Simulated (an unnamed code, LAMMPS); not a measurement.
# Settings and their price: K+ triflate in ethylene carbonate and vinylene carbonate and ethyl methyl carbonate at 300 K (117 atoms)

Density of this cell: 1.37 g/cm³. The cell holds 117 atoms: 32 C, 33 O, 42 H, 2 S, 6 F and 2 K. Cell: a = 11.378 Å, b = 11.378 Å, c = 11.378 Å, α = 90.0°, β = 90.0°, γ = 90.0°. 3 ethylene carbonate, 3 vinylene carbonate, 3 ethyl methyl carbonate, 2 K+, 2 triflate placed at random, at 1.36 g/cm³; overlaps pushed apart, then 10 ps at 550 K with Joung-Cheatham ions (J. Phys. Chem. B 112, 9020 (2008)); MMFF94 bonds, angles, torsions, charges and radii (Halgren, J. Comput. Chem. 17, 490 (1996)) in harmonic and 12-6 forms; charges of ions scaled by 0.8. Snapshot after 30 ps at 300 K and fixed volume.

Geometry: as built.

Reference run: Kohn-Sham DFT, PBE+D3(BJ), PAW (set soft_2), plane waves (unnamed code), cutoff 420 eV, Γ point, fixed occupations.

| Property | Result |
| --- | --- |
| r.m.s. force component | 1.154 eV/Å |
| pressure | 1.438 GPa |
| gap (highest filled to lowest empty level) | 4.179 eV |
| SCF cycles | 11 |
| time | 7.8 s on 4 threads of AMD EPYC 9R45, shared host |

**Question.** The same geometry is run again with each of these changes. How far do the results move, and how long does each run take?
- accuracy high
- functional PBEsol+D3(BJ)
- cutoff 350 eV
- dispersion D4
- support functions low
- k-mesh 2×2×2

Each row is set against the plane-wave reference (Kohn-Sham DFT, PBE+D3(BJ), PAW (set soft_2), plane waves; r.m.s. force component 1.15 eV/Å). Energies are set beside the reference only for runs with its functional, potentials and electron count. The program adds a Pulay correction for the finite basis to its stress, so pressure follows the cutoff otherwise than in a code without one. Times are for 4 threads of AMD EPYC 9R45, shared host. The reference's time includes grids, which some other runs skip.

| run | Δ force, r.m.s. (meV/Å) | share of r.m.s. force (%) | Δ energy (meV/atom) | Δ pressure (GPa) | Δ gap (eV) | cycles | time | host memory (GiB) |
| --- | --- | --- | --- | --- | --- | --- | --- | --- |
| reference | - | - | - | - | - | 11 | 7.8 s | 1.9 |
| accuracy high | 0.005 | 5.0e-4 | 0 | 0 | 0 | 13 | 8.3 s | 2.0 |
| functional PBEsol+D3(BJ) | 159 | 13.8 | - | -1.09 | 1.0e-4 | 11 | 7.2 s | 1.9 |
| cutoff 350 eV | 26.7 | 2.31 | 40.1 | 0.173 | 0.0051 | 11 | 5.7 s | 1.5 |
| dispersion D4 | 11.2 | 0.973 | - | -0.0485 | 0 | 11 | 7.9 s | 1.9 |
| support functions low | 5.73 | 0.496 | -5.27 | -0.0231 | -0.0019 | 15 | 90 s | 3.7 |
| k-mesh 2×2×2 | 1.10 | 0.0951 | -0.163 | 3.0e-4 | -4.0e-4 | 11 | 55 s | 6.4 |

Among the changes of functional, dispersion, potentials or spin set against this reference, functional PBEsol+D3(BJ) moves the forces most, by 159 meV/Å r.m.s. (14 %). Among numerical settings the force difference runs from 0.005 meV/Å (accuracy high) to 27 meV/Å (cutoff 350 eV). At 117 atoms the run with support functions low takes roughly 12 times the time of plane waves (whose run also made extra analyses, so the like-for-like ratio is larger), in 15 SCF cycles against 11. Differences between support functions and plane waves include what basis error the plane-wave run still has. 

[Hosts, paths, dates, database ids (printed as entryN), source tags and the programs' standing remarks are cut or masked in the printed files.]

[The MMFF94 radii named for the starting cell were scaled by 0.96; in molecules described by MMFF94, hydrogen bound to N, O or S took a small fixed 12-6 site in their place.]
